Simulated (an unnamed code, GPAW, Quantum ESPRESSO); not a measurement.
# Monolayer T-CdBr2: surface electronic structure, part 3 of 8

Wanted: the bands by layer, the work function or ionisation potential, and valence spectra of monolayer T-CdBr2.

unnamed code, Quantum ESPRESSO 7.5 and GPAW 26.7.0; DFT, PBEsol, plane-wave PAW, default files, scalar-relativistic (the session's first sound run).

So far, gap on the k-mesh (eV): step 3 (relaxation, PBEsol) 3.31; step 4 (bands by layer, PBEsol) 3.31; step 5 (with spin–orbit coupling, PBEsol spin-orbit) 3.16.

## 6. Quantum ESPRESSO: self-consistent run

This step: DFT, PBEsol, plane waves, ultrasoft GBRV pseudopotentials, scalar-relativistic (Quantum ESPRESSO 7.5).

The main run's cell is run in Quantum ESPRESSO, with other potentials, to see which digits hang on the program.

File scf.in:

```
&control
  calculation = 'scf'
  prefix = 'pes'
  outdir = './tmp'
  pseudo_dir = './pp'
  tprnfor = .true.
/
&system
  ibrav = 0
  nat = 3
  ntyp = 2
  ecutwfc = 40.0
  ecutrho = 200.0
  occupations = 'smearing'
  nbnd = 21
  smearing = 'fd'
  degauss = 0.00147
/
&electrons
  conv_thr = 3e-09
  mixing_beta = 0.3
  electron_maxstep = 120
  mixing_mode = 'local-TF'
/
ATOMIC_SPECIES
Br 79.9040 br_pbesol_v1.4.uspp.F.UPF
Cd 112.4140 cd_pbesol_v1.uspp.F.UPF
CELL_PARAMETERS angstrom
 4.018499030 0.000000000 0.000000000
 -2.009249515 3.480122245 0.000000000
 0.000000000 0.000000000 18.127660928
ATOMIC_POSITIONS crystal
Br -0.000000000 -0.000000000 0.584134985
Cd 0.333333333 0.666666667 0.500000000
Br 0.666666667 0.333333333 0.415865015
K_POINTS automatic
6 6 1 0 0 0
```

Command:

```console
OMP_NUM_THREADS=1 mpirun -n 8 pw.x -nk 4 -in scf.in > scf.out
```

What it wrote:

```text
Program PWSCF v.7.5 starts

     This program is part of the open-source Quantum ESPRESSO suite
     for quantum simulation of materials; please cite
         "P. Giannozzi et al., J. Phys.:Condens. Matter 21 395502 (2009);
         "P. Giannozzi et al., J. Phys.:Condens. Matter 29 465901 (2017);
         "P. Giannozzi et al., J. Chem. Phys. 152 154105 (2020);
          URL
     in publications or presentations arising from this work. More details at

     Parallel version (MPI & OpenMP), running on       8 processor cores
     Number of MPI processes:                 8
     Threads/MPI process:                     1

     MPI processes distributed on     1 nodes
     322632 MiB available memory on the printing compute node when the environment starts

     Current dimensions of program PWSCF are:
     Max number of different atomic species (ntypx) = 10
     Max number of k-points (npk) =  40000
     Max angular momentum in pseudopotentials (lmaxx) =  4
     Message from routine setup:
     using ibrav=0 with symmetry is DISCOURAGED, use correct ibrav instead

     K-points division:     npool     =       4
     R & G space division:  proc/nbgrp/npool/nimage =       2
     Subspace diagonalization in iterative solution of the eigenvalue problem:
     a serial algorithm will be used

     Parallelization info
     --------------------
     sticks:   dense  smooth     PW     G-vecs:    dense   smooth      PW
     Min         402     323     93                40817    29269    4677
     Max         403     326     94                40818    29272    4692
     Sum         805     649    187                81635    58541    9369

     Using Slab Decomposition

     bravais-lattice index     =            0
     lattice parameter (alat)  =       7.5939  a.u.
     unit-cell volume          =    1710.7901 (a.u.)^3
     number of atoms/cell      =            3
     number of atomic types    =            2
     number of electrons       =        26.00
     number of Kohn-Sham states=           21
     kinetic-energy cutoff     =      40.0000  Ry
     charge density cutoff     =     200.0000  Ry
     scf convergence threshold =      3.0E-09
     mixing beta               =       0.3000
     number of iterations used =            8  local-TF  mixing
     Exchange-correlation= SLA  PW   PSX  PSC
                           (   1   4  10   8   0   0   0)

     celldm(1)=   7.593863  celldm(2)=   0.000000  celldm(3)=   0.000000
     celldm(4)=   0.000000  celldm(5)=   0.000000  celldm(6)=   0.000000

     crystal axes: (cart. coord. in units of alat)
               a(1) = (   1.000000   0.000000   0.000000 )
               a(2) = (  -0.500000   0.866025   0.000000 )
               a(3) = (   0.000000   0.000000   4.511053 )

     reciprocal axes: (cart. coord. in units 2 pi/alat)
               b(1) = (  1.000000  0.577350 -0.000000 )
               b(2) = (  0.000000  1.154701  0.000000 )
               b(3) = (  0.000000 -0.000000  0.221678 )

     PseudoPot. # 1 for Br read from file:
     ./pp/br_pbesol_v1.4.uspp.F.UPF
     Pseudo is Ultrasoft + core correction, Zval =  7.0
     Generated by new atomic code, or converted to UPF format
     Using radial grid of  879 points,  6 beta functions with:
                l(1) =   0
                l(2) =   0
                l(3) =   1
                l(4) =   1
                l(5) =   2
                l(6) =   2
     Q(r) pseudized with  8 coefficients,  rinner =    1.200   1.200   1.200
                                                       1.200   1.200

     PseudoPot. # 2 for Cd read from file:
     ./pp/cd_pbesol_v1.uspp.F.UPF
     Pseudo is Ultrasoft + core correction, Zval = 12.0
     Generated by new atomic code, or converted to UPF format
     Using radial grid of  889 points,  6 beta functions with:
                l(1) =   0
                l(2) =   0
                l(3) =   1
                l(4) =   1
                l(5) =   2
                l(6) =   2
     Q(r) pseudized with  6 coefficients,  rinner =    1.000   1.000   1.000
                                                       1.000   1.000

     atomic species   valence    mass     pseudopotential
     Br                7.00    79.90400     Br( 1.00)
     Cd               12.00   112.41400     Cd( 1.00)

     12 Sym. Ops., with inversion, found ( 6 have fractional translation)

   Cartesian axes

     site n.     atom                  positions (alat units)
         1        Br     tau(   1) = (   0.0000000   0.0000000   2.6350637  )
         2        Cd     tau(   2) = (  -0.0000000   0.5773503   2.2555264  )
         3        Br     tau(   3) = (   0.5000000   0.2886751   1.8759890  )

     number of k points=     7  Fermi-Dirac smearing, width (Ry)=  0.0015
                       cart. coord. in units 2pi/alat
        k(    1) = (   0.0000000   0.0000000   0.0000000), wk =   0.0555556
        k(    2) = (   0.0000000   0.1924501   0.0000000), wk =   0.3333333
        k(    3) = (   0.0000000   0.3849002   0.0000000), wk =   0.3333333
        k(    4) = (   0.0000000  -0.5773503   0.0000000), wk =   0.1666667
        k(    5) = (   0.1666667   0.2886751   0.0000000), wk =   0.3333333
        k(    6) = (   0.1666667   0.4811252   0.0000000), wk =   0.6666667
        k(    7) = (   0.3333333   0.5773503   0.0000000), wk =   0.1111111

     Dense  grid:    81635 G-vectors     FFT dimensions: (  36,  36, 160)

     Smooth grid:    58541 G-vectors     FFT dimensions: (  36,  36, 144)

     Initial potential from superposition of free atoms

     starting charge      25.4999, renormalised to      26.0000

     negative rho (up, down):  2.150E-02 0.000E+00
     Starting wfcs are   17 randomized atomic wfcs +    4 random wfcs

     Self-consistent Calculation

     iteration #  1     ecut=    40.00 Ry     beta= 0.30
     Davidson diagonalization with overlap
     ethr =  1.00E-02,  avg # of iterations =  8.7

     Threshold (ethr) on eigenvalues was too large:
     Diagonalizing with lowered threshold

     Davidson diagonalization with overlap
     ethr =  9.83E-05,  avg # of iterations = 13.1

     negative rho (up, down):  2.103E-02 0.000E+00

     total energy              =    -195.69981262 Ry
     estimated scf accuracy    <       0.02908938 Ry

     iteration #  2     ecut=    40.00 Ry     beta= 0.30
[...]
estimated scf accuracy    <       0.00001396 Ry

     iteration #  7     ecut=    40.00 Ry     beta= 0.30
     Davidson diagonalization with overlap
     ethr =  5.37E-08,  avg # of iterations =  6.9

     negative rho (up, down):  2.129E-02 0.000E+00

     total energy              =    -195.69442334 Ry
     estimated scf accuracy    <       0.00000551 Ry

     iteration #  8     ecut=    40.00 Ry     beta= 0.30
     Davidson diagonalization with overlap
     ethr =  2.12E-08,  avg # of iterations =  5.1

     negative rho (up, down):  2.141E-02 0.000E+00

     total energy              =    -195.69442597 Ry
     estimated scf accuracy    <       0.00001007 Ry

     iteration #  9     ecut=    40.00 Ry     beta= 0.30
     Davidson diagonalization with overlap
     ethr =  2.12E-08,  avg # of iterations =  1.1

     negative rho (up, down):  2.140E-02 0.000E+00

     total energy              =    -195.69442502 Ry
     estimated scf accuracy    <       0.00000464 Ry

     iteration # 10     ecut=    40.00 Ry     beta= 0.30
     Davidson diagonalization with overlap
     ethr =  1.79E-08,  avg # of iterations =  1.0

     negative rho (up, down):  2.142E-02 0.000E+00

     total energy              =    -195.69442465 Ry
     estimated scf accuracy    <       0.00000219 Ry

     iteration # 11     ecut=    40.00 Ry     beta= 0.30
     Davidson diagonalization with overlap
     ethr =  8.42E-09,  avg # of iterations =  1.9

     negative rho (up, down):  2.144E-02 0.000E+00

     total energy              =    -195.69442441 Ry
     estimated scf accuracy    <       0.00000097 Ry

     iteration # 12     ecut=    40.00 Ry     beta= 0.30
     Davidson diagonalization with overlap
     ethr =  3.75E-09,  avg # of iterations =  5.3

     negative rho (up, down):  2.143E-02 0.000E+00

     total energy              =    -195.69442503 Ry
     estimated scf accuracy    <       0.00000004 Ry

     iteration # 13     ecut=    40.00 Ry     beta= 0.30
     Davidson diagonalization with overlap
     ethr =  1.60E-10,  avg # of iterations =  9.6

     negative rho (up, down):  2.137E-02 0.000E+00

     total energy              =    -195.69442510 Ry
     estimated scf accuracy    <       0.00000007 Ry

     iteration # 14     ecut=    40.00 Ry     beta= 0.30
     Davidson diagonalization with overlap
     ethr =  1.60E-10,  avg # of iterations =  4.6

     negative rho (up, down):  2.137E-02 0.000E+00

     total energy              =    -195.69442515 Ry
     estimated scf accuracy    <       0.00000010 Ry

     iteration # 15     ecut=    40.00 Ry     beta= 0.30
     Davidson diagonalization with overlap
     ethr =  1.60E-10,  avg # of iterations =  1.0

     negative rho (up, down):  2.136E-02 0.000E+00

     total energy              =    -195.69442513 Ry
     estimated scf accuracy    <       0.00000008 Ry

     iteration # 16     ecut=    40.00 Ry     beta= 0.30
     Davidson diagonalization with overlap
     ethr =  1.60E-10,  avg # of iterations =  2.0

     negative rho (up, down):  2.137E-02 0.000E+00

     total energy              =    -195.69442514 Ry
     estimated scf accuracy    <       0.00000001 Ry

     iteration # 17     ecut=    40.00 Ry     beta= 0.30
     Davidson diagonalization with overlap
     ethr =  5.42E-11,  avg # of iterations =  1.7

     negative rho (up, down):  2.136E-02 0.000E+00

     total energy              =    -195.69442513 Ry
     estimated scf accuracy    <       0.00000001 Ry

     iteration # 18     ecut=    40.00 Ry     beta= 0.30
     Davidson diagonalization with overlap
     ethr =  5.42E-11,  avg # of iterations =  4.4

     negative rho (up, down):  2.136E-02 0.000E+00

     total energy              =    -195.69442514 Ry
     estimated scf accuracy    <          4.0E-09 Ry

     iteration # 19     ecut=    40.00 Ry     beta= 0.30
     Davidson diagonalization with overlap
     ethr =  1.54E-11,  avg # of iterations =  2.4

     negative rho (up, down):  2.136E-02 0.000E+00

     End of self-consistent calculation

          k = 0.0000 0.0000 0.0000 (  7311 PWs)   bands (ev):

   -17.3230 -16.8386 -10.4871 -10.4871 -10.3243 -10.1624 -10.1624  -6.6274
    -4.3047  -4.1159  -4.1159  -3.6577  -3.6577  -0.3652   1.5588   3.1039
     3.3070   4.1954   4.3475   4.3475   5.2673

          k = 0.0000 0.1925 0.0000 (  7327 PWs)   bands (ev):

   -17.2208 -16.8225 -10.4525 -10.4252 -10.2762 -10.1808 -10.1595  -6.6953
    -4.8555  -4.3842  -4.2604  -4.1728  -3.6703   0.3111   2.3639   3.2038
     3.5759   3.7677   4.7484   4.7487   5.4049

          k = 0.0000 0.3849 0.0000 (  7323 PWs)   bands (ev):

   -16.9953 -16.7980 -10.4156 -10.3370 -10.1941 -10.1448 -10.1126  -6.9836
    -5.9164  -4.8870  -4.8576  -3.9681  -3.7178   0.4611   2.4671   4.1982
     4.2970   4.8733   5.1203   5.1804   5.4314

          k = 0.0000-0.5774 0.0000 (  7302 PWs)   bands (ev):

   -16.8308 -16.8298 -10.4141 -10.3489 -10.1763 -10.0671 -10.0302  -7.1894
    -6.4070  -5.0772  -4.9821  -3.8820  -3.7439   0.1718   2.4558   4.4874
     4.6210   5.0962   5.8971   5.9265   6.1632

          k = 0.1667 0.2887 0.0000 (  7321 PWs)   bands (ev):

   -17.0569 -16.8009 -10.4135 -10.3235 -10.2217 -10.1921 -10.1322  -6.8732
    -5.4403  -5.2322  -4.4491  -4.0505  -3.8906   0.7407   3.1717   3.3205
     4.1252   4.2411   5.0347   5.1740   5.4481

          k = 0.1667 0.4811 0.0000 (  7294 PWs)   bands (ev):

   -16.8686 -16.7930 -10.3755 -10.2911 -10.1781 -10.1228 -10.0807  -7.1145
    -6.1213  -5.4529  -4.9915  -4.0701  -3.8395   0.6254   3.2022   4.2000
     4.8816   4.9620   5.4237   5.8476   6.0847

          k = 0.3333 0.5774 0.0000 (  7296 PWs)   bands (ev):

   -16.7971 -16.7971 -10.2717 -10.2717 -10.1529 -10.1529 -10.1257  -7.1217
    -5.8505  -5.8505  -5.4846  -4.0056  -4.0056   0.8535   3.9709   3.9709
     5.3276   5.5925   6.0171   6.0171   6.3618

     the Fermi energy is    -2.4700 ev

!    total energy              =    -195.69442514 Ry
     estimated scf accuracy    <          2.0E-09 Ry
     smearing contrib. (-TS)   =       0.00000000 Ry
     internal energy E=F+TS    =    -195.69442514 Ry

     The total energy is F=E-TS. E is the sum of the following terms:
     one-electron contribution =    -600.22852227 Ry
     hartree contribution      =     309.95720240 Ry
     xc contribution           =     -78.40783260 Ry
     ewald contribution        =     172.98472733 Ry

     convergence has been achieved in  19 iterations

     negative rho (up, down):  2.136E-02 0.000E+00

     Forces acting on atoms (cartesian axes, Ry/au):

     atom    1 type  1   force =     0.00000000   -0.00000000    0.00210135
     atom    2 type  2   force =     0.00000000    0.00000000    0.00000000
     atom    3 type  1   force =     0.00000000    0.00000000   -0.00210135

     Total force =     0.002972     Total SCF correction =     0.000126

     XML data file, charge density, pseudopotentials, collected wavefunctions

     Called by init_run:

     Called by electrons:

     Called by c_bands:

     Called by *egterg:

     Called by h_psi:

     General routines

     Parallel routines

=------------------------------------------------------------------------------=
   JOB DONE.
=------------------------------------------------------------------------------=
```

This step gave:

```
free energy       : -2662.5583 eV
Fermi energy      : -2.470 eV
gap on the k-mesh : 3.292 eV
```

## 7. Quantum ESPRESSO: planar potential

pp.x writes the bare plus Hartree potential and average.x takes its planar mean, whose flat part in the vacuum is the vacuum level.

File pp.in:

```
&inputpp
  prefix = 'pes'
  outdir = './tmp'
  filplot = 'v.dat'
  plot_num = 11
/
```

File average.in:

```
1
v.dat
1.0
400
3
3.779
```

Command:

```console
OMP_NUM_THREADS=1 pp.x -in pp.in > pp.out
OMP_NUM_THREADS=1 average.x < average.in > average.out
```

What it wrote:

```text
[banner, memory and clock lines left out]
Program POST-PROC v.7.5 starts

          URL

     ./tmp/pes.save/

     IMPORTANT: XC functional enforced from input :
     Exchange-correlation= PBESOL
                           (   1   4  10   8   0   0   0)
     Any further DFT definition will be discarded
     Please, verify this is what you really want

     G-vector sticks info

     negative rho (up, down):  2.136E-02 0.000E+00

     Calling punch_plot, plot_num =  11
     Writing data to file  v.dat
     Message from routine chdens:
     namelist plot not found or invalid, exiting
```

This step gave:

- ionisation potential, upper face: 7.254 eV
- upper vacuum level less the lowest empty level (Kohn–Sham affinity): 3.961 eV
- ionisation potential, lower face: 7.254 eV

From the valence-band maximum. Table of planar mean, electrostatic potential by z:

z (Å), planar mean, electrostatic potential (eV) and a bar from the least value:
```
        0       7.25 ##############################
        1       7.25 ##############################
        2       7.25 ##############################
        3       7.25 ##############################
        4       7.25 ##############################
        5       7.24 ##############################
        6       6.95 #############################
        7       1.94 ################
        8       0.33 ############
        9      -4.19 
       10      -1.18 ########
       11       3.13 ###################
       12       6.80 #############################
       13       7.24 ##############################
       14       7.25 ##############################
       15       7.25 ##############################
       16       7.25 ##############################
       17       7.25 ##############################
       18       7.25 ##############################
```

[end of part 3 of 8]

[Logs are printed without paths, hosts, clocks, repeated set-up lines and the standing remarks that a program may print on its own settings, such as how far it seeks lower states.]

[Hosts, paths, dates, database ids (printed as entryN), source tags and the programs' standing remarks are cut or masked in the printed files.]

[Maps of the electrostatic potential energy from the unnamed code leave out the sawtooth potential of an applied field or a dipole correction, so their vacuum need not be flat; work functions include it.]
